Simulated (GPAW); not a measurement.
# Second-order optical response of GaAs

Wanted: χ(2) of GaAs below and across the gap.

Calculated with GPAW 26.7.0; DFT, RPBE, plane-wave PAW (GPAW data sets), scalar-relativistic, independent-particle second-harmonic generation.

Most raw output is cut from this account.

## Step 1: The structure

Symmetry: F-43m, No. 216, cubic system. The conventional cell has a = 5.654 Å, b = 5.654 Å, c = 5.654 Å, α = 90.00°, β = 90.00°, γ = 90.00°. Nearest to As lie 4 Ga at 2.45 Å. Ga has 4 As at 2.45 Å nearest. Farther neighbours are not listed.

## Step 2: Ground state

First the ground state: is it a metal or has it a gap?

This step: DFT, RPBE, plane-wave PAW (GPAW data sets), scalar-relativistic, ground state (GPAW 26.7.0).

Contents of gs.py:

```python
from ase import Atoms
from ase.dft.bandgap import bandgap
from gpaw import GPAW, PW, FermiDirac

atoms = Atoms(['As', 'Ga'],
              cell=[[0.00000000, 2.82685000, 2.82685000],
                    [2.82685000, 0.00000000, 2.82685000],
                    [2.82685000, 2.82685000, 0.00000000]],
              scaled_positions=[[0.75000000, 0.75000000, 0.75000000],
                                [0.00000000, 0.00000000, 0.00000000]],
              pbc=[True, True, True])
atoms.calc = GPAW(mode=PW(500), xc='RPBE', kpts={'size': (7, 7, 7), 'gamma': True},
                  occupations=FermiDirac(0.05), maxiter=150, txt='gs.txt')
print('energy (eV)', atoms.get_potential_energy())
print('Fermi level (eV)', atoms.calc.get_fermi_level())
print('valence electrons', atoms.calc.get_number_of_electrons())
print('gap (eV)', bandgap(atoms.calc, output=None)[0])
print('direct gap (eV)', bandgap(atoms.calc, direct=True, output=None)[0])
atoms.calc.write('gs.gpw')
```

Command:

```console
> OMP_NUM_THREADS=1 python gs.py
```

It took 5.5 s on 1 thread of Arm Neoverse V1, shared host; peak memory 0.13 GiB.

Numbers from this step:

```
energy                 : -7.515 eV
Fermi energy           : 5.413 eV
gap on the k-mesh      : 0.7086 eV
direct gap on the mesh : 0.7086 eV
electrons              : 8
```

There is a gap, 0.71 eV on this mesh (points off the mesh can give less).

## Step 3: Momentum matrix elements

First the matrix elements, on the mesh without point-group folding.

This step: DFT, RPBE, plane-wave PAW (GPAW data sets), scalar-relativistic, bands at fixed density, momentum matrix elements (GPAW 26.7.0).

Contents of nlo.py:

```python
from ase.dft.bandgap import bandgap
from gpaw import GPAW, FermiDirac
from gpaw.nlopt.matrixel import make_nlodata

calc = GPAW('gs.gpw').fixed_density(kpts={'size': (16, 16, 16), 'gamma': True}, nbands=20, convergence={'bands': 14},
                                    occupations=FermiDirac(0.001), symmetry={'point_group': False, 'time_reversal': True}, txt='nlo.txt')
print('gap (eV)', bandgap(calc, output=None)[0])
print('direct gap (eV)', bandgap(calc, direct=True, output=None)[0])
print('top band over the Fermi level (eV)', min(calc.get_eigenvalues(kpt=k)[13] for k in range(len(calc.get_ibz_k_points()))) - calc.get_fermi_level())
calc.write('nlo.gpw', mode='all')
make_nlodata('nlo.gpw', ni=0, nf=14).write('mml.npz')
```

Command:

```console
> OMP_NUM_THREADS=1 python nlo.py
```

It took 11 min on 1 thread; peak memory 1.6 GiB.

## Step 4: Second-harmonic generation

The second-order response, which needs sums over three bands.

This step: DFT, RPBE, plane-wave PAW (GPAW data sets), scalar-relativistic, independent-particle second-harmonic generation (GPAW 26.7.0).

Contents of shg.py:

```python
import numpy as np
from gpaw.mpi import world
from gpaw.nlopt.basic import NLOData
from gpaw.nlopt.shg import get_shg

nlodata = NLOData.load('mml.npz', comm=world)
w = np.linspace(0.05, 6, 121)
for pol in ['xyz']:
    x = get_shg(nlodata, freqs=w, eta=0.1, pol=pol, eshift=0, gauge='lg', out_name=f'shg_{pol}.npy')
    np.savetxt(f'shg_{pol}.txt', np.c_[w, x[1].real * 1e12, x[1].imag * 1e12], fmt='%.5g', header='eV, Re and Im chi(2) in pm/V')
```

Command:

```console
> OMP_NUM_THREADS=1 python shg.py
```

The job ended after 32 s (1 thread; peak memory 0.11 GiB).

Read-outs, printed or worked out from the files:

* largest chi(2) component at low energy: 412.2 pm/V
* largest chi(2) at a resonance: 631.8 pm/V

Sum at mesh points, not converged in k. The |χ(2)(−2ω;ω,ω)|, xyz by pump photon energy:

pump photon energy (eV), |χ(2)(−2ω;ω,ω)|, xyz (pm/V) and a bar:
```
      0.2        467 #######################
      0.4        367 ##################
      0.6        323 ################
      0.8        388 ###################
      1.0        473 ########################
      1.2        595 ##############################
      1.4        500 #########################
      1.6        596 ##############################
      1.8        362 ##################
      2.0        515 ##########################
      2.2        257 #############
      2.4        217 ###########
      2.6        404 ####################
      2.8        256 #############
      3.0        221 ###########
      3.2         43 ##
      3.4        118 #####
      3.6        102 #####
      3.8        117 #####
      4.0        133 ######
      4.2        253 ############
      4.4        148 #######
      4.6        152 #######
      4.8         71 ###
      5.0         13 
      5.2         11 
      5.4         46 ##
      5.6         45 ##
      5.8         25 #
      6.0         25 #
```

## Step 5: Scissors in SHG of 1 eV

A scissors shift moves all empty bands up rigidly, as a cheap stand-in for the quasiparticle correction.

Contents of shg.py:

```python
import numpy as np
from gpaw.mpi import world
from gpaw.nlopt.basic import NLOData
from gpaw.nlopt.shg import get_shg

nlodata = NLOData.load('mml.npz', comm=world)
w = np.linspace(0.05, 6, 121)
for pol in ['xyz']:
    x = get_shg(nlodata, freqs=w, eta=0.1, pol=pol, eshift=1, gauge='lg', out_name=f'shg_{pol}.npy')
    np.savetxt(f'shg_{pol}.txt', np.c_[w, x[1].real * 1e12, x[1].imag * 1e12], fmt='%.5g', header='eV, Re and Im chi(2) in pm/V')
```

Command:

```console
> OMP_NUM_THREADS=1 python shg.py
```

Run time: 32 s. Hardware: 1 thread; peak memory 0.11 GiB.

This step gave:

| Quantity | Value |
| --- | --- |
| largest chi(2) component at low energy | 153.6 pm/V |
| largest chi(2) at a resonance | 478.3 pm/V |

The |χ(2)(−2ω;ω,ω)|, xyz by pump photon energy:

```csv
pump photon energy (eV),"|χ(2)(−2ω;ω,ω)|, xyz (pm/V)"
0.25,160
0.50,186
0.75,259
1.00,209
1.25,259
1.50,319
1.75,356
2.00,464
2.25,436
2.50,377
2.75,300
3.00,358
3.25,337
3.50,189
3.75,110
4.00,64.2
4.25,81.8
4.50,75.7
4.75,152
5.00,215
5.25,130
5.50,48.3
5.75,67.3
6.00,8.79
```

The low-energy χ(2) xyz goes from 412 to 154 pm/V, at about the same cost with the bands' step included (this step alone took 32 s, against 32 s).

## Step 6: What came out

```json
{"largest chi(2) component at low energy (second-harmonic generation, xyz)": "412 pm/V", "largest chi(2) component at low energy (scissors in SHG of 1 eV, xyz)": "154 pm/V"}
```

χ(2) at low energy, read on the largest component that both runs hold, moves in “scissors in SHG of 1 eV” (-63 %). The largest component at low energy is 412 pm/V; the highest resonance of the components run reaches 632 pm/V on the program's fine grid, a height that hangs on mesh and broadening. Heights and fine structure depend on the k-mesh and the broadening typed. These are independent-particle sums without local fields or excitons; the scissors shift is typed, and χ(2) falls as the gap grows. Besides steps told in other documents, this task had 1 run with a known fault of program or setting; those not told in a step above aren't shown.

[Machine, clock and banner lines and Python warnings are left out of the logs.]

[Logs are printed without paths, hosts, clocks, repeated set-up lines and the standing remarks that a program may print on its own settings, such as how far it seeks lower states.]

[Hosts, paths, dates, database ids (printed as entryN), source tags and the programs' standing remarks are cut or masked in the printed files.]
